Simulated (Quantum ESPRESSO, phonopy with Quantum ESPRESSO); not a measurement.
# CaSe (Fm-3m): a volume series of phonon spectra, part 7 of 8

Which modes of CaSe drive its thermal expansion?

Measurements to reproduce:
- heat capacity C_P per formula unit 48.1 J/mol/K near room temperature (given in “High-Throughput Prediction of Finite-Temperature Properties using the Quasi-Harmonic Approximation”, 2016, arXiv:1603.06924)

Quantum ESPRESSO 7.5; DFT LDA, scalar-relativistic, plane waves, GBRV ultrasoft pseudopotentials.

So far. Step 13 (Self-consistent run, V/V0 0.985): The run ends at a pressure of 0.89 GPa. Step 14 (Born charges and dielectric tensor): The Born charges sum to zero within 0.0083 e; the rest is removed before use. Acoustic frequencies in this log differ from zero by the error of the sum rule, which ph.x does not impose.

The database entry behind the starting cell differs from later determinations by our own check (0.1 to 0.3 % short, probably kX units), so it need not match the best structure at ambient conditions.

## Step 16: Phonons, V/V0 0.985

This step: DFT LDA, scalar-relativistic, plane waves, GBRV ultrasoft pseudopotentials (phonopy with Quantum ESPRESSO 4.10.0 / 7.5).

Elapsed: 98 s, on 8 threads of Arm Neoverse V1, shared host; 12 min of CPU time.

No mode is imaginary beyond numerical noise along the path. The highest zone-centre mode (no LO–TO term) moved by +3.1 % for a volume change of -1.5 %.

The time given is that of the 2 pw.x runs on displaced cells behind this step.

## Step 17: Self-consistent run, V/V0 1.03

A tight ground state at this cell gives the energy of this member; its pressure is the stress at this cutoff, which can carry an offset from the finite basis.

This step: DFT LDA, scalar-relativistic, plane waves, GBRV ultrasoft pseudopotentials (Quantum ESPRESSO 7.5).

System of this step: CaSe. It takes space group Fm-3m (No. 225, cubic). The conventional cell has a = 5.849 Å, b = 5.849 Å, c = 5.849 Å, α = 90.00°, β = 90.00°, γ = 90.00°. Nearest to Ca lie 6 Se at 2.92 Å. Se has 6 Ca at 2.92 Å nearest. Farther neighbours and most contacts between anions are not listed.

scf.in

```
 &control
    calculation='scf',
    prefix='x',
    outdir='./tmp',
    pseudo_dir='./pseudo',
    tprnfor=.true.,
    tstress=.true.,
 /
 &system
    ibrav=0,
    nat=2,
    ntyp=2,
    ecutwfc=40.0,
    ecutrho=240.0,
    occupations='fixed',
    nbnd=10,
 /
 &electrons
    conv_thr=1.0d-12,
    mixing_beta=0.7,
    electron_maxstep=100,
 /
ATOMIC_SPECIES
 Ca     40.0780  Ca.upf
 Se     78.9710  Se.upf
CELL_PARAMETERS angstrom
     0.000000000    2.924318208    2.924318208
     2.924318208    0.000000000    2.924318208
     2.924318208    2.924318208    0.000000000
ATOMIC_POSITIONS crystal
 Ca     0.000000000   0.000000000   0.000000000
 Se     0.500000000   0.500000000   0.500000000
K_POINTS automatic
 8 8 8 0 0 0
```

Launch:

```console
$ OMP_NUM_THREADS=1 mpirun -n 8 pw.x -nk 8 -in scf.in > scf.out
```

Log:

```text
[banner, memory and clock lines left out]
Program PWSCF v.7.5

     Message from routine setup:
     using ibrav=0 with symmetry is DISCOURAGED, use correct ibrav instead

     G-vector sticks info

     bravais-lattice index     =            0
     lattice parameter (alat)  =       7.8152  a.u.
     unit-cell volume          =     337.5208 (a.u.)^3
     number of atoms/cell      =            2
     number of atomic types    =            2
     number of electrons       =        16.00
[...]
atom    2 type  2   force =     0.00000000   -0.00000000   -0.00000000

     Total force =     0.000000     Total SCF correction =     0.000000

     Computing stress (Cartesian axis) and pressure

          total   stress  (Ry/bohr**3)                   (kbar)     P=      -16.02
  -0.00010893  -0.00000000  -0.00000000          -16.02       -0.00       -0.00
  -0.00000000  -0.00010893   0.00000000           -0.00      -16.02        0.00
  -0.00000000  -0.00000000  -0.00010893           -0.00       -0.00      -16.02

     XML data file, charge density, pseudopotentials, collected wavefunctions
[key lines of the parts left out:]
!    total energy              =    -118.40587026 Ry
convergence has been achieved in  10 iterations
```

Wall time 2.7 s (8 MPI ranks); 21 s of CPU time.

The run ends at a pressure of -1.60 GPa.

## Step 18: Zone-centre response

In a polar crystal the Born charges and ε∞ give the long-range dipole term that a finite supercell misses. They are those of this k-mesh and were not tested on a denser one; where the gap is small they converge slowly, and the LO modes with them.

ph.in

```
phonons
 &inputph
    prefix='x',
    outdir='./tmp',
    fildyn='x.dyn',
    tr2_ph=1.0d-18,
    epsil=.true.,
 /
0.000000000 0.000000000 0.000000000
```

scf.in is that of step 17.

Launch:

```console
$ OMP_NUM_THREADS=1 mpirun -n 8 ph.x -nk 8 -in ph.in > ph.out
```

Log:

```text
[banner, memory and clock lines left out]
Program PHONON v.7.5

     ./tmp/x.save/

     IMPORTANT: XC functional enforced from input :
     Exchange-correlation= PZ
                           (   1   1   0   0   0   0   0)
     Any further DFT definition will be discarded
     Please, verify this is what you really want

     G-vector sticks info

     Reading collected, re-writing distributed wavefunctions in ./tmp/

     Number and degeneracy of irreps per q-point
       N         xq(1)         xq(2)         xq(3)   N irreps
[...]
freq (    1) =      -0.236215 [THz] =      -7.879277 [cm-1]
     freq (    2) =      -0.236215 [THz] =      -7.879277 [cm-1]
     freq (    3) =      -0.236215 [THz] =      -7.879277 [cm-1]
     freq (    4) =       5.390223 [THz] =     179.798498 [cm-1]
     freq (    5) =       5.390223 [THz] =     179.798498 [cm-1]
     freq (    6) =       5.390223 [THz] =     179.798498 [cm-1]
 **************************************************************************

     Mode symmetry, O_h (m-3m)  point group:

     freq (   1-   3) =         -7.9  [cm-1]   --> T_1u G_15  G_4- I
     freq (   4-   6) =        179.8  [cm-1]   --> T_1u G_15  G_4- I
```

Run time: 39 s. Hardware: 8 MPI ranks.

ε∞:

```
5.98 0.00 0.00
0.00 5.98 0.00
0.00 0.00 5.98
```

The Born charges sum to zero within 0.0074 e; the rest is removed before use. Acoustic frequencies in this log differ from zero by the error of the sum rule, which ph.x does not impose.

## Step 19: Forces on a displaced cell

One atom (for the harmonic constants) or a pair of atoms (for the cubic ones) is moved by a few hundredths of an ångström; the forces on all atoms give a column of force constants. The threshold is tight because the forces are small.

System of this step: CaSe. The structure is orthorhombic, space group Imm2 (No. 44). Conventional cell: a = 8.271 Å, b = 11.697 Å, c = 8.271 Å, α = 90.00°, β = 90.00°, γ = 90.00°. Nearest to Ca lie 6 Se at 2.91 to 2.94 Å. Nearest to Ca lie 6 Se at 2.92 Å. Se has 6 Ca at 2.92 Å nearest. Farther neighbours and most contacts between anions are not listed.

disp-00001.in

```
 &control
    calculation='scf',
    prefix='x',
    outdir='./tmp',
    pseudo_dir='./pseudo',
    tprnfor=.true.,
    disk_io='none',
 /
 &system
    ibrav=0,
    nat=16,
    ntyp=2,
    ecutwfc=40.0,
    ecutrho=240.0,
    occupations='fixed',
    nbnd=66,
 /
 &electrons
    conv_thr=1.0d-11,
    mixing_beta=0.7,
    electron_maxstep=100,
 /
ATOMIC_SPECIES
 Ca     40.0780  Ca.upf
 Se     78.9710  Se.upf
CELL_PARAMETERS angstrom
     0.000000000    5.848636415    5.848636415
     5.848636415    0.000000000    5.848636415
     5.848636415    5.848636415    0.000000000
ATOMIC_POSITIONS crystal
 Ca     0.002418023   0.000000000   0.000000000
 Ca     0.500000000   0.000000000   0.000000000
 Ca     0.000000000   0.500000000   0.000000000
 Ca     0.500000000   0.500000000   0.000000000
 Ca     0.000000000   0.000000000   0.500000000
 Ca     0.500000000   0.000000000   0.500000000
 Ca     0.000000000   0.500000000   0.500000000
 Ca     0.500000000   0.500000000   0.500000000
 Se     0.250000000   0.250000000   0.250000000
 Se     0.750000000   0.250000000   0.250000000
 Se     0.250000000   0.750000000   0.250000000
 Se     0.750000000   0.750000000   0.250000000
 Se     0.250000000   0.250000000   0.750000000
 Se     0.750000000   0.250000000   0.750000000
 Se     0.250000000   0.750000000   0.750000000
 Se     0.750000000   0.750000000   0.750000000
K_POINTS automatic
 3 3 3 0 0 0
```

Launch:

```console
$ OMP_NUM_THREADS=1 mpirun -n 4 pw.x -nk 4 -in disp-00001.in > disp-00001.out
```

Log:

```text
[banner, memory and clock lines left out]
Program PWSCF v.7.5

     Message from routine setup:
     using ibrav=0 with symmetry is DISCOURAGED, use correct ibrav instead

     G-vector sticks info

     bravais-lattice index     =            0
     lattice parameter (alat)  =      15.6303  a.u.
     unit-cell volume          =    2700.1660 (a.u.)^3
     number of atoms/cell      =           16
     number of atomic types    =            2
     number of electrons       =       128.00
[...]
atom    1 type  1   force =     0.00000000   -0.00259846   -0.00259846
     atom    2 type  1   force =    -0.00000000    0.00067142    0.00067142
     atom    3 type  1   force =     0.00055308   -0.00001568    0.00011845
[...]
atom   15 type  2   force =     0.00000520    0.00007879    0.00007879
     atom   16 type  2   force =    -0.00000008    0.00000552    0.00000552

     Total force =     0.004296     Total SCF correction =     0.000007
     Message from routine punch:
     Nothing written, as per user request (disk_io='none')
[key lines of the parts left out:]
!    total energy              =    -947.24621949 Ry
convergence has been achieved in  12 iterations
```

Wall time 93 s (4 MPI ranks); 6.2 min of CPU time.

## Step 20: Lattice dynamics at this volume, V/V0 1.03

This step: DFT LDA, scalar-relativistic, plane waves, GBRV ultrasoft pseudopotentials (phonopy with Quantum ESPRESSO 4.10.0 / 7.5).

The job ended after 99 s (8 threads; 13 min of CPU time).

No mode is imaginary beyond numerical noise along the path. The highest zone-centre mode (no LO–TO term) moved by -6.1 % for a volume change of +3.0 %.

The time given is that of the 2 pw.x runs on displaced cells behind this step.

## Step 21: Self-consistent run, V/V0 0.97

A tight ground state at this cell gives the energy of this member; its pressure is the stress at this cutoff, which can carry an offset from the finite basis.

This step: DFT LDA, scalar-relativistic, plane waves, GBRV ultrasoft pseudopotentials (Quantum ESPRESSO 7.5).

System of this step: CaSe. It takes space group Fm-3m (No. 225, cubic). The conventional cell has a = 5.733 Å, b = 5.733 Å, c = 5.733 Å, α = 90.00°, β = 90.00°, γ = 90.00°. Ca has 6 Se at 2.87 Å nearest. Nearest to Se lie 6 Ca at 2.87 Å. Farther neighbours and most contacts between anions are not listed.

scf.in: that of step 18 with these lines changed.

```diff
@@ -26,5 +26,5 @@
 CELL_PARAMETERS angstrom
-     0.000000000    2.924318208    2.924318208
-     2.924318208    0.000000000    2.924318208
-     2.924318208    2.924318208    0.000000000
+     0.000000000    2.866395620    2.866395620
+     2.866395620    0.000000000    2.866395620
+     2.866395620    2.866395620    0.000000000
 ATOMIC_POSITIONS crystal
```

Launch:

```console
$ OMP_NUM_THREADS=1 mpirun -n 8 pw.x -nk 8 -in scf.in > scf.out
```

Log:

```text
[banner, memory and clock lines left out]
Program PWSCF v.7.5

     Message from routine setup:
     using ibrav=0 with symmetry is DISCOURAGED, use correct ibrav instead

     G-vector sticks info

     bravais-lattice index     =            0
     lattice parameter (alat)  =       7.6604  a.u.
     unit-cell volume          =     317.8594 (a.u.)^3
     number of atoms/cell      =            2
     number of atomic types    =            2
     number of electrons       =        16.00
[...]
atom    2 type  2   force =     0.00000000   -0.00000000    0.00000000

     Total force =     0.000000     Total SCF correction =     0.000000

     Computing stress (Cartesian axis) and pressure

          total   stress  (Ry/bohr**3)                   (kbar)     P=       18.60
   0.00012646  -0.00000000  -0.00000000           18.60       -0.00       -0.00
  -0.00000000   0.00012646  -0.00000000           -0.00       18.60       -0.00
  -0.00000000  -0.00000000   0.00012646           -0.00       -0.00       18.60

     XML data file, charge density, pseudopotentials, collected wavefunctions
[key lines of the parts left out:]
!    total energy              =    -118.40576268 Ry
convergence has been achieved in  12 iterations
```

The job ended after 2.8 s (8 MPI ranks; 22 s of CPU time).

The run ends at a pressure of 1.86 GPa.

## Step 22: Zone-centre response

In a polar crystal the Born charges and ε∞ give the long-range dipole term that a finite supercell misses. They are those of this k-mesh and were not tested on a denser one; where the gap is small they converge slowly, and the LO modes with them.

ph.in is that of step 18.

scf.in is that of step 21.

Launch:

```console
$ OMP_NUM_THREADS=1 mpirun -n 8 ph.x -nk 8 -in ph.in > ph.out
```

Log:

```text
[banner, memory and clock lines left out]
Program PHONON v.7.5

     ./tmp/x.save/

     IMPORTANT: XC functional enforced from input :
     Exchange-correlation= PZ
                           (   1   1   0   0   0   0   0)
     Any further DFT definition will be discarded
     Please, verify this is what you really want

     G-vector sticks info

     Reading collected, re-writing distributed wavefunctions in ./tmp/

     Number and degeneracy of irreps per q-point
       N         xq(1)         xq(2)         xq(3)   N irreps
[...]
freq (    1) =      -0.199860 [THz] =      -6.666598 [cm-1]
     freq (    2) =      -0.199860 [THz] =      -6.666598 [cm-1]
     freq (    3) =      -0.199860 [THz] =      -6.666598 [cm-1]
     freq (    4) =       6.114634 [THz] =     203.962221 [cm-1]
     freq (    5) =       6.114634 [THz] =     203.962221 [cm-1]
     freq (    6) =       6.114634 [THz] =     203.962221 [cm-1]
 **************************************************************************

     Mode symmetry, O_h (m-3m)  point group:

     freq (   1-   3) =         -6.7  [cm-1]   --> T_1u G_15  G_4- I
     freq (   4-   6) =        204.0  [cm-1]   --> T_1u G_15  G_4- I
```

Run time: 37 s. Hardware: 8 MPI ranks.

The Born charges sum to zero within 0.0088 e; the rest is removed before use. Acoustic frequencies in this log differ from zero by the error of the sum rule, which ph.x does not impose.

## Step 23: A displaced supercell

One atom (for the harmonic constants) or a pair of atoms (for the cubic ones) is moved by a few hundredths of an ångström; the forces on all atoms give a column of force constants. The threshold is tight because the forces are small.

System of this step: CaSe. The structure is orthorhombic, space group Imm2 (No. 44). Conventional cell: a = 8.107 Å, b = 11.466 Å, c = 8.107 Å, α = 90.00°, β = 90.00°, γ = 90.00°. Ca has 6 Se at 2.85 to 2.88 Å nearest. Nearest to Ca lie 6 Se at 2.87 Å. Ca has 6 Se at 2.87 Å nearest. Se has 6 Ca at 2.87 Å nearest. Farther neighbours and most contacts between anions are not listed.

disp-00001.in: that of step 19 with these lines changed.

```diff
@@ -26,7 +26,7 @@
 CELL_PARAMETERS angstrom
-     0.000000000    5.848636415    5.848636415
-     5.848636415    0.000000000    5.848636415
-     5.848636415    5.848636415    0.000000000
+     0.000000000    5.732791240    5.732791240
+     5.732791240    0.000000000    5.732791240
+     5.732791240    5.732791240    0.000000000
 ATOMIC_POSITIONS crystal
- Ca     0.002418023   0.000000000   0.000000000
+ Ca     0.002466885   0.000000000   0.000000000
  Ca     0.500000000   0.000000000   0.000000000
```

Launch:

```console
$ OMP_NUM_THREADS=1 mpirun -n 4 pw.x -nk 4 -in disp-00001.in > disp-00001.out
```

Log:

```text
[banner, memory and clock lines left out]
Program PWSCF v.7.5

     Message from routine setup:
     using ibrav=0 with symmetry is DISCOURAGED, use correct ibrav instead

     G-vector sticks info

     bravais-lattice index     =            0
     lattice parameter (alat)  =      15.3207  a.u.
     unit-cell volume          =    2542.8748 (a.u.)^3
     number of atoms/cell      =           16
     number of atomic types    =            2
     number of electrons       =       128.00
[...]
atom    1 type  1   force =    -0.00000000   -0.00319300   -0.00319300
     atom    2 type  1   force =     0.00000000    0.00072811    0.00072811
     atom    3 type  1   force =     0.00058376   -0.00001880    0.00014423
[...]
atom   15 type  2   force =     0.00000971    0.00005930    0.00005930
     atom   16 type  2   force =     0.00000008    0.00001001    0.00001001

     Total force =     0.005250     Total SCF correction =     0.000003
     Message from routine punch:
     Nothing written, as per user request (disk_io='none')
[key lines of the parts left out:]
!    total energy              =    -947.24515030 Ry
convergence has been achieved in  13 iterations
```

Run time: 87 s. Hardware: 4 MPI ranks; 5.8 min of CPU time.

## Step 24: Lattice dynamics at this volume, V/V0 0.97

This step: DFT LDA, scalar-relativistic, plane waves, GBRV ultrasoft pseudopotentials (phonopy with Quantum ESPRESSO 4.10.0 / 7.5).

The job ended after 98 s (8 threads).

Phonopy, LO-TO term from ph.x's tensors. Phonon branches along the path, in cm⁻¹:

| point | branch 1 | branch 2 | branch 3 | branch 4 | branch 5 | branch 6 |
| --- | --- | --- | --- | --- | --- | --- |
| Γ | 0 | 0 | 0 | 204 | 204 | 276 |
| halfway | 69 | 69 | 147 | 213 | 213 | 230 |
| X | 83 | 83 | 122 | 211 | 211 | 225 |
| halfway | 88 | 99 | 121 | 208 | 214 | 225 |
| U | 102 | 115 | 129 | 197 | 221 | 226 |
| jump to K | 102 | 115 | 129 | 197 | 221 | 226 |
| halfway | 79 | 114 | 138 | 173 | 218 | 258 |
| Γ | 0 | 0 | 0 | 204 | 204 | 276 |
| halfway | 88 | 88 | 118 | 193 | 193 | 274 |
| L | 134 | 134 | 168 | 174 | 174 | 271 |
| halfway | 119 | 120 | 149 | 185 | 205 | 248 |
| W | 107 | 107 | 138 | 194 | 223 | 223 |
| halfway | 92 | 110 | 119 | 205 | 216 | 225 |
| X | 83 | 83 | 122 | 211 | 211 | 225 |

The phonon branches as a text plot (rows in cm⁻¹):

```
    271 |**                      *******************
    259 |  **                   *                   **
    248 |    *                **                      *
    236 |                   **                         **
    225 |     **   *************                         ********
    213 |    ************       *****                  **    ****
    202 |****           ***          *******         **     **
    190 |                  *     ****       ***     * ******
    179 |                       *              *******
    167 |                   ****                ****
    156 |       **          ****               *    **
    144 |     **  *        *                 **       *****
    132 |          **     * *****               *****      **
    121 |    *       ******                 *  *     **      ****
    109 |               *  *    ***          **        *******
     98 |              * ** **             *                * *
     86 |  **     *******     ** **         *                ****
     75 |       **              *  **
     63 |     **                 ****    ***
     52 |    *                           **
     40 | ***                      ***
     29 |                            *  *
     17 | *                          *
      6 |*                            **
         Γ           X  U|K            Γ         L        W     X
```

No mode is imaginary beyond numerical noise along the path. The highest zone-centre mode (no LO–TO term) moved by +6.3 % for a volume change of -3.0 %.

The time given is that of the 2 pw.x runs on displaced cells behind this step.

## Step 25: Self-consistent run, V/V0 1.05

A tight ground state at this cell gives the energy of this member; its pressure is the stress at this cutoff, which can carry an offset from the finite basis.

This step: DFT LDA, scalar-relativistic, plane waves, GBRV ultrasoft pseudopotentials (Quantum ESPRESSO 7.5).

System of this step: CaSe. Symmetry: Fm-3m, No. 225, cubic system. The conventional cell has a = 5.886 Å, b = 5.886 Å, c = 5.886 Å, α = 90.00°, β = 90.00°, γ = 90.00°. Ca has 6 Se at 2.94 Å nearest. Nearest to Se lie 6 Ca at 2.94 Å. Farther neighbours and most contacts between anions are not listed.

scf.in: that of step 22 with these lines changed.

```diff
@@ -26,5 +26,5 @@
 CELL_PARAMETERS angstrom
-     0.000000000    2.866395620    2.866395620
-     2.866395620    0.000000000    2.866395620
-     2.866395620    2.866395620    0.000000000
+     0.000000000    2.943124629    2.943124629
+     2.943124629    0.000000000    2.943124629
+     2.943124629    2.943124629    0.000000000
 ATOMIC_POSITIONS crystal
```

Launch:

```console
$ OMP_NUM_THREADS=1 mpirun -n 8 pw.x -nk 8 -in scf.in > scf.out
```

Log:

```text
[banner, memory and clock lines left out]
Program PWSCF v.7.5

     Message from routine setup:
     using ibrav=0 with symmetry is DISCOURAGED, use correct ibrav instead

     G-vector sticks info

     bravais-lattice index     =            0
     lattice parameter (alat)  =       7.8654  a.u.
     unit-cell volume          =     344.0746 (a.u.)^3
     number of atoms/cell      =            2
     number of atomic types    =            2
     number of electrons       =        16.00
[...]
atom    2 type  2   force =    -0.00000000   -0.00000000    0.00000000

     Total force =     0.000000     Total SCF correction =     0.000000

     Computing stress (Cartesian axis) and pressure

          total   stress  (Ry/bohr**3)                   (kbar)     P=      -25.38
  -0.00017255  -0.00000000  -0.00000000          -25.38       -0.00       -0.00
  -0.00000000  -0.00017255  -0.00000000           -0.00      -25.38       -0.00
  -0.00000000  -0.00000000  -0.00017255           -0.00       -0.00      -25.38

     XML data file, charge density, pseudopotentials, collected wavefunctions
[key lines of the parts left out:]
!    total energy              =    -118.40496141 Ry
convergence has been achieved in  12 iterations
```

Wall time 2.9 s (8 MPI ranks); 23 s of CPU time.

The run ends at a pressure of -2.54 GPa.

(Continued in part 8 of 8.)

[Logs are printed without paths, hosts, clocks, repeated set-up lines and the standing remarks that a program may print on its own settings, such as how far it seeks lower states.]

[Hosts, paths, dates, database ids (printed as entryN), source tags and the programs' standing remarks are cut or masked in the printed files.]

[A step with changed settings may run another functional than the one named; its input shows which.]

[Of the runs on displaced cells, only some may be shown.]
